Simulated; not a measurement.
# Polarisability and absorbance of two-dimensional NiH2S2 (model structure), part 2 of 2

A sheet has no bulk dielectric constant, so the results for NiH2S2 (model structure) are given per area. The structure is a model built here, which may or may not match a known phase.

DFT, PBE, plane-wave PAW, default files, scalar-relativistic, independent-particle optical response without local fields.

So far: Set-up; Relaxation.

**3. Ground state and bands**

The self-consistent density comes first; it also tells whether there is a gap, which decides the occupations and the need for a Drude term.

This step: DFT, PBE, plane-wave PAW, default files, scalar-relativistic, ground state.

The cell differs from the one that the last finished run ended in (c 33.521 → 19.980 Å).

Input file input.yaml:

```yaml
crystal:
  lattice:
    - [3.6851582816, 0.0117883687, 0.0]
    - [1.8307653693, 3.1982540063, 0.0]
    - [0.0, 0.0, 19.98]
  atoms:
    - { symbol: Ni, position: [0.331727042, 0.331727042, 0.5], spin: 1.0 }
    - { symbol: S, position: [0.6650673517, 0.6650673517, 0.4433641129] }
    - { symbol: S, position: [-0.0016132677, -0.0016132677, 0.5566358871] }
    - { symbol: H, position: [0.6648541562, 0.6648541562, 0.3753281653] }
    - { symbol: H, position: [0.9985999278, 0.9985999278, 0.6246718347] }
magnetization:
  spin_polarized: true
kpoints:
  mp_grid: { grid: [8, 8, 1] }
  band_path:
    path:
      - [0.0, 0.0, 0.0]
      - [0.33342995, -0.33342995, 0.0]
      - [0.66657005, 0.33342995, 0.0]
      - [0.5, 0.5, 0.0]
      - [0.0, 0.0, 0.0]
    npoints: 15
scf:
  occupations: { method: fermi_dirac, width: 0.05 }
  n_extra_bands: 10
hamiltonian:
  xc: pbe
  pseudopotentials: { kind: paw }
output:
  forces: true
  stress: true
  populations: true
  write_bands: true
  write_density: true
  write_potential: true
  elf: true
  volumetric_format: npy
```

Launch:

```console
$ dft run input.yaml --threads 4 --pin off --max-ram 8192MiB --backend cpu --events-out ev --progress --plain --runs-dir out
```

Numbers of over 12 decimals in the logs are rounded to 6 here.

The log of the run:

```text
[...]
Crystal: 5 atoms, lattice volume = 235.055 Å³
Basis set: ecut = 420 eV, 4603 PW (Γ), exchange–correlation on 50×50×270 points (8 copies of the dense FFT grid, shifted against one another)
Bands: 26, of which v1, the nominal top of the filled ones, is band 16 counted from 1 (15 counted from 0)
Symmetry: 4 space group operations
[...]
k-points: 21 of 64
[...]
Starting moments: Σ|m| = 1 μB on 1 of 5 sites
[...]
SCF iter   1: F=—  HF=-7675.402742 eV  |F-HF|=—  |Δ(HF+E_count)|=         —  Δρ=2.88e-2 (↑2.74e-2 ↓2.88e-2)  dr2=1.80e0  dr2_m=1.12e0  M=1.955 μB ∫|m|=1.969 μB  β_m=0.30  ethr=3.10e-3  ⟨swp⟩=9.1  Hψ=6634  notcnv=0  defer=11
[...]
SCF iter  11: F=-7676.014068 eV  HF=-7676.014068 eV  |F-HF|=2.40e-9  |Δ(HF+E_count)|=   1.26e-8  Δρ=1.47e-6 (↑8.38e-7 ↓1.47e-6)  dr2=4.43e-9  dr2_m=2.48e-9  M=1.970 μB ∫|m|=2.046 μB  ethr=9.00e-11  ⟨swp⟩=14.6  Hψ=8212  notcnv=0
SCF 1 converged in 11 iterations: F = -7676.014068 eV  dr2 = 4.43e-9
[...]
WARN: The output density's exchange-correlation potential varies sharply where the density is thin. Do not read a vacuum level from v_tot or v_xc, or from such a field of the output density. On a cell that repeats whose density bears no net charge and no dipole along the vacuum's axis use v_es (v_loc + v_h of the components); under efield.dipole_correction with no amplitude use v_es + v_field, which holds any externa [...]
NSCF: frozen V_eff on 61 k-points
SCF converged after 11 iterations
Magnetization: 1.9704 μB (16.9852 up, 15.0148 down)
Absolute magnetization: 2.0455 μB (∫|ρ↑−ρ↓|, with the PAW one-centre terms)
[...]
Per-site moments (μB) at R_I (Å): [(1.309790, 0.993963), (0.059403, 0.560736), (0.059403, 0.560736), (0.005934, 0.560736), (0.005934, 0.560736)]
Free energy (F): -7676.014068 eV
[...]
Internal energy: -7676.007897 eV  (E = F + TS)
E sigma→0 (E₀):  -7676.010982 eV
Entropy (-TS):   -0.006171 eV (-1.234 meV/atom)
Fermi energy:    -0.513892 eV
[...]
--- Forces (eV/Å), atoms counted from 1 ---
  atom   1  Ni     0.00000000     0.00000000     0.00000000
  atom   2  S     -0.00001852    -0.00001078     0.00004044
  atom   3  S      0.00001852     0.00001078    -0.00004044
  atom   4  H      0.00036601     0.00021300    -0.00008401
  atom   5  H     -0.00036601    -0.00021300     0.00008401
  max |Σ_I F_I| component: 1.36e-20 eV/Å
--- Stress (GPa, compression-positive) ---
        0.000675       0.003090      -0.001214
        0.003090      -0.002836      -0.000706
       -0.001214      -0.000706       0.000130
  P = ⅓ Tr σ = -0.0007 GPa (-0.007 kbar)
--- Band table (eV; the first three rows and the last of 42) ---
  k-point 0 ↑: bands = [... 12 lower, -3.0120, -2.0225, -2.0202, -0.6276, -0.6263, 1.4064, 1.9314, 2.4729, ... 6 higher]
  k-point 1 ↑: bands = [... 12 lower, -3.0706, -2.4178, -2.1082, -1.1040, -0.6772, 1.6915, 2.1115, 3.1057, ... 6 higher]
  k-point 2 ↑: bands = [... 12 lower, -3.1521, -2.7268, -2.4200, -1.8523, -0.7040, 2.2509, 2.5631, 3.6543, ... 6 higher]
  k-point 20 ↓: bands = [... 12 lower, -2.4928, -2.2067, -2.1791, -0.3523, 0.6442, 3.1993, 3.2989, 3.7896, ... 6 higher]
--- Löwdin populations: 5 sites ---
  site symbol       q [e]    m [muB]
     0     Ni     17.2237     1.2240
     1      S      6.3454     0.3677
     2      S      6.3454     0.3677
     3      H      0.8712     0.0068
     4      H      0.8712     0.0068
  spilling = 0.010721 (of n_electrons = 32.000000)
```

Run time: 6.7 s. Hardware: 4 threads of Intel Xeon Platinum 8488C (Sapphire Rapids), shared host; peak memory 0.74 GiB.

The column dr2 measures how far the density is from self-consistency, as an energy; F and HF (Harris–Foulkes) agree once it is small.

Read-outs, printed or worked out from the files:

```
free energy            : -7676.0141 eV
Fermi energy           : -0.5139 eV
gap by band count      : 0.2314 eV
magnetization          : 1.970 μB
absolute magnetization : 2.045 μB
site moments           : 1.310, 0.05940, 0.05940, 0.005934, 0.005934 μB
electrons              : 32
symmetry operations    : 4
gap on the path        : 0.2281 eV
```

There is a gap, 0.23 eV on the path, so no carriers' term is needed.

Both spins together. The electronic bands at the labelled points (eV, zero at the Fermi level; v1 is the highest filled band, c1 the lowest empty one):

```
          point     v4     v3     v2     v1    c1    c2    c3    c4
              Γ  -1.16  -1.16  -0.11  -0.11  1.18  1.19  1.92  2.04
0.53 of the way  -1.59  -1.33  -0.96  -0.84  0.46  0.57  3.18  3.30
              X  -1.59  -1.59  -1.32  -1.31  0.31  0.32  4.10  4.10
0.47 of the way  -1.76  -1.69  -1.67  -0.15  0.16  1.15  3.55  3.56
             A1  -1.59  -1.59  -1.32  -1.31  0.31  0.32  4.10  4.10
0.47 of the way  -1.65  -1.59  -1.51  -0.79  0.26  0.62  3.85  4.02
              Y  -1.76  -1.69  -1.67  -0.14  0.16  1.16  3.53  3.56
0.53 of the way  -1.48  -1.25  -1.25  -0.19  0.25  1.10  2.69  2.82
              Γ  -1.16  -1.16  -0.11  -0.11  1.18  1.19  1.92  2.04
```

Spin density in the ca plane at fractional y = 0.665, with atoms of S and H within 0.2 Å of it.

Ten even steps from '0' (-0.005 e/Å³) to '9' (0.089 e/Å³), each cell a mean:
```
00000000000000000124530000111100000000000000
00000000000000001127972000011000000000000000
00000000000000001113443100000000000000000000
00000000000000001102333100000000000000000000
00000000000000001126972000011000000000000000
00000000000000000124641000111100000000000000
00000000000000000012210000122100000000000000
00000000000000000000000000022100000000000000
00000000000000000000000000022100000000000000
00000000000000000011100000122100000000000000
```
Atoms in or near the plane, at fractional coordinates: S at (0.44, 0.67), H at (0.38, 0.66).

Electrostatic potential energy in the ca plane at fractional y = 0.665, with atoms of S and H within 0.2 Å of it. With pseudopotentials it is smooth inside the atoms' cores, unlike the true potential.

Values in eV, 6 rows by 16 columns, each cell a mean:
```
  3   3   3   3   3   2  -1 -14  -2   2   3   3   3   3   3   3
  3   3   3   3   3  -3 -21 -28 -12   3   3   3   3   3   3   3
  3   3   3   3   3  -1 -14 -27  -9   3   3   3   3   3   3   3
  3   3   3   3   3   2   1  -6  -1   1   3   3   3   3   3   3
  3   3   3   3   3   3   3   2  -2  -2   1   3   3   3   3   3
  3   3   3   3   3   3   3   2  -1  -2   1   3   3   3   3   3
```
Atoms in or near the plane, at fractional coordinates: S at (0.44, 0.67), H at (0.38, 0.66).

**4. Spectrum**

With the density converged, the vertical transitions are summed over the zone.

This step: DFT, PBE, plane-wave PAW, default files, scalar-relativistic, independent-particle optical response without local fields.

input.yaml, the sections that differ from step 3:

```yaml
kpoints:
  mp_grid: { grid: [8, 8, 1] }
scf:
  occupations: { method: gaussian, width: 0.02 }
output:
  optics:
    e_range: [0, 12]
    de: 0.05
    sigma: 0.15
    nscf_kmesh: { grid: [12, 12, 1] }
    bands: { spectra_wanted_up_to: 12 }
# crystal, magnetization, hamiltonian: as in step 3
```

The log of the run:

```text
[...]
Crystal: 5 atoms, lattice volume = 235.055 Å³
Basis set: ecut = 420 eV, 4603 PW (Γ)
Bands: 22, of which v1, the nominal top of the filled ones, is band 16 counted from 1 (15 counted from 0)
Symmetry: 4 space group operations
[...]
k-points: 21 of 64
[...]
Starting moments: Σ|m| = 1 μB on 1 of 5 sites
[...]
SCF iter   1: F=—  HF=-7675.408585 eV  |F-HF|=—  |Δ(HF+E_count)|=         —  Δρ=2.95e-2 (↑2.85e-2 ↓2.95e-2)  dr2=1.81e0  dr2_m=1.22e0  M=2.000 μB ∫|m|=2.014 μB  β_m=0.30  ethr=3.10e-3  ⟨swp⟩=8.7  Hψ=5635  notcnv=0
[...]
SCF iter  15: F=-7676.012750 eV  HF=-7676.012750 eV  |F-HF|=1.09e-11  |Δ(HF+E_count)|=  1.82e-12  Δρ=6.56e-9 (↑3.62e-9 ↓6.56e-9)  dr2=1.84e-13  dr2_m=2.69e-14  M=2.000 μB ∫|m|=2.076 μB  ethr=1.00e-12  ⟨swp⟩=9.0  Hψ=4021  notcnv=0
SCF 1 converged in 15 iterations: F = -7676.012750 eV  dr2 = 1.84e-13
[...]
output.optics: what the bands over the 56 summed would add to eps1, eps2 and the energy-loss function is held between a lower and an upper bound (9 Lanczos steps). eps1, eps2 and their loss function (loss_summed_bands) are given on every row as the summed bands alone make them. Along an axis, on a row where the two bounds hold the loss function to about 1 % of the greater of itself and 0.5 % of |1/eps|, its cell (loss_completed) is given, with the completed eps1 and eps2 that it is formed of (a cell that is left empty reads nan in the table and null in the record). The two bounds hold it so along every axis on all 241 rows up to 12.000 eV. [rest of the remark cut]
SCF converged after 15 iterations
Magnetization: 2.0000 μB (17.0000 up, 15.0000 down)
Absolute magnetization: 2.0758 μB (∫|ρ↑−ρ↓|, with the PAW one-centre terms)
[...]
Per-site moments (μB) at R_I (Å): [(1.324733, 0.993963), (0.060726, 0.560736), (0.060726, 0.560736), (0.00605137, 0.560736), (0.00605137, 0.560736)]
Free energy (F): -7676.012750 eV
[...]
Internal energy: -7676.012750 eV  (E = F + TS)
E sigma→0 (E₀):  -7676.012750 eV
Fermi energy:    -0.516417 eV
[...]
--- Band table (eV; the first three rows and the last of 42) ---
  k-point 0 ↑: bands = [... 12 lower, -3.0305, -2.0216, -2.0193, -0.6387, -0.6373, 1.4085, 1.9347, 2.4749, ... 2 higher]
  k-point 1 ↑: bands = [... 12 lower, -3.0882, -2.4243, -2.1114, -1.1150, -0.6870, 1.6936, 2.1150, 3.1035, ... 2 higher]
  k-point 2 ↑: bands = [... 12 lower, -3.1700, -2.7432, -2.4302, -1.8662, -0.7125, 2.2529, 2.5655, 3.6516, ... 2 higher]
  k-point 20 ↓: bands = [... 12 lower, -2.5017, -2.2170, -2.1891, -0.3513, 0.6492, 3.2040, 3.3014, 3.7928, ... 2 higher]
```

It took 36 s on 4 threads; peak memory 1.7 GiB; 2.3 min of CPU time.

This step gave:

| Property | Result |
| --- | --- |
| magnetization | 2 μB |
| absolute magnetization | 2.076 μB |
| site moments | 1.325, 0.06073, 0.06073, 0.006051, 0.006051 μB |
| static polarisability along x | 3.096 Å |
| onset (0.5 % absorbance, or the direct gap if higher) | 1.498 eV |
| strongest absorbance peak | 6.973 eV |
| peak absorbance | 15.07 % |
| least direct gap on the mesh | 1.498 eV |
| bands summed | 56 |
| spectra valid up to | 16.07 eV |
| program's estimate of the k-sum error in Im epsilon | 0.06 % |
| electrons in the f-sum | 15.14 |

Absorbance of the free sheet, E ∥ x or y against photon energy; read off at these points:

```csv
photon energy (eV),"absorbance of the free sheet, E ∥ x or y (%)"
1.00,0
1.50,1.10
2.00,2.16
2.25,3.69
2.50,2.34
3.00,4.61
3.20,9.30
3.50,7.00
4.00,5.19
4.50,4.21
5.00,1.89
5.50,2.86
6.00,5.36
6.50,11.1
7.00,15.0
7.50,12.1
8.00,12.0
8.50,8.83
9.00,7.91
9.50,11.4
10.00,9.96
10.50,11.1
10.65,12.0
11.00,10.0
11.50,8.33
12.00,6.91
```

The Im polarisability per area, E ∥ x or y has structure finer than the step of the table below, so its rows give means over 0.25 eV, whole bins alone (the curve runs from 0 to 12 eV). Peaks (eV: height): 1.700: 2.32, 2.250: 2.68, 3.200: 5.05, 6.950: 4.04, 9.450: 2.18.

Im polarisability per area, E ∥ x or y against photon energy; means over each step:

photon energy (eV), Im polarisability per area, E ∥ x or y (Å) and a bar:
```
     1.00       0.00 
     1.25       0.07 
     1.50       1.17 ########
     1.75       2.16 ##############
     2.00       1.86 ############
     2.25       2.49 ################
     2.50       1.66 ###########
     2.75       1.68 ###########
     3.00       2.77 ##################
     3.25       4.61 ##############################
     3.50       3.41 ######################
     3.75       2.50 ################
     4.00       2.14 ##############
     4.25       2.10 ##############
     4.50       1.54 ##########
     4.75       0.83 #####
     5.00       0.61 ####
     5.25       0.63 ####
     5.50       0.87 ######
     5.75       1.40 #########
     6.00       1.55 ##########
     6.25       2.42 ################
     6.50       3.05 ####################
     6.75       3.54 #######################
     7.00       3.95 ##########################
     7.25       3.47 #######################
     7.50       2.91 ###################
     7.75       2.77 ##################
     8.00       2.64 #################
     8.25       2.00 #############
     8.50       1.80 ############
     8.75       1.68 ###########
     9.00       1.53 ##########
     9.25       1.87 ############
     9.50       2.10 ##############
     9.75       1.77 ###########
    10.00       1.75 ###########
    10.25       1.82 ############
    10.50       1.89 ############
    10.75       1.92 ############
    11.00       1.60 ##########
    11.25       1.33 #########
    11.50       1.26 ########
    11.75       1.27 ########
```

Table of Re polarisability per area, E ∥ x or y by photon energy:

```
photon energy (eV)  Re polarisability per area, E ∥ x or y (Å)
              0.00                                        3.10
              0.25                                        3.12
              0.50                                        3.18
              0.75                                        3.30
              1.00                                        3.53
              1.25                                        4.03
              1.50                                        4.94
              1.75                                        3.59
              2.00                                        3.52
              2.25                                        2.94
              2.50                                        2.53
              2.75                                        3.12
              3.00                                        4.36
              3.25                                        1.86
              3.50                                       0.749
              3.75                                       0.337
              4.00                                       0.812
              4.25                                       0.533
              4.50                                      0.0878
              4.75                                       0.481
              5.00                                        1.08
              5.25                                        1.57
              5.50                                        2.10
              5.75                                        2.28
              6.00                                        2.41
              6.25                                        2.88
              6.50                                        2.07
              6.75                                        1.97
              7.00                                       0.804
              7.25                                    -0.00612
              7.50                                      -0.242
              7.75                                      -0.129
              8.00                                      -0.676
              8.25                                      -0.712
              8.50                                      -0.381
              8.75                                      -0.425
              9.00                                      -0.119
              9.25                                       0.186
              9.50                                      -0.329
              9.75                                      -0.446
             10.00                                      -0.319
             10.25                                      -0.381
             10.50                                      -0.394
             10.75                                      -0.816
             11.00                                      -0.994
             11.25                                      -0.944
             11.50                                      -0.767
             11.75                                      -0.914
             12.00                                      -0.931
```

**5. Summary of results**

```yaml
gap_on_the_path: 0.228 eV
static_polarisability_along_x: 3.10 Å
onset_0p5_absorbance_or_the_direct_gap_if_higher: 1.50 eV
strongest_absorbance_peak: 6.97 eV
peak_absorbance: 15.1 %
```

At this level (PBE, independent particles) the NiH2S2 sheet has a static in-plane polarisability of 3.10 Å and absorbs 3.7 % of green light at normal incidence. Lines 0.15 eV wide carry a tail of absorption under the direct gap, past the threshold already at 1.42 eV. In the base run the highest peak of the absorbance is 15.1 % of normally incident light, at 6.97 eV (E ∥ x, up to 12 eV). Excitons and phonon-assisted transitions are missing, and so are local fields; PBE gaps are as a rule too small, which pulls the onset down and the polarisability up. In the base run ε includes the program's bounded estimate of what the bands above those summed add. The magnetic state comes from one start and need not be the lowest. In the base run the cell is 20.0 Å high, and the in-plane polarisability is (ε − 1) times that height over 4π; a run in another cell uses its own height.

[Logs are printed without paths, hosts, clocks, repeated set-up lines and the standing remarks that a program may print on its own settings, such as how far it seeks lower states.]

[Hosts, paths, dates, database ids (printed as entryN), source tags and the programs' standing remarks are cut or masked in the printed files.]
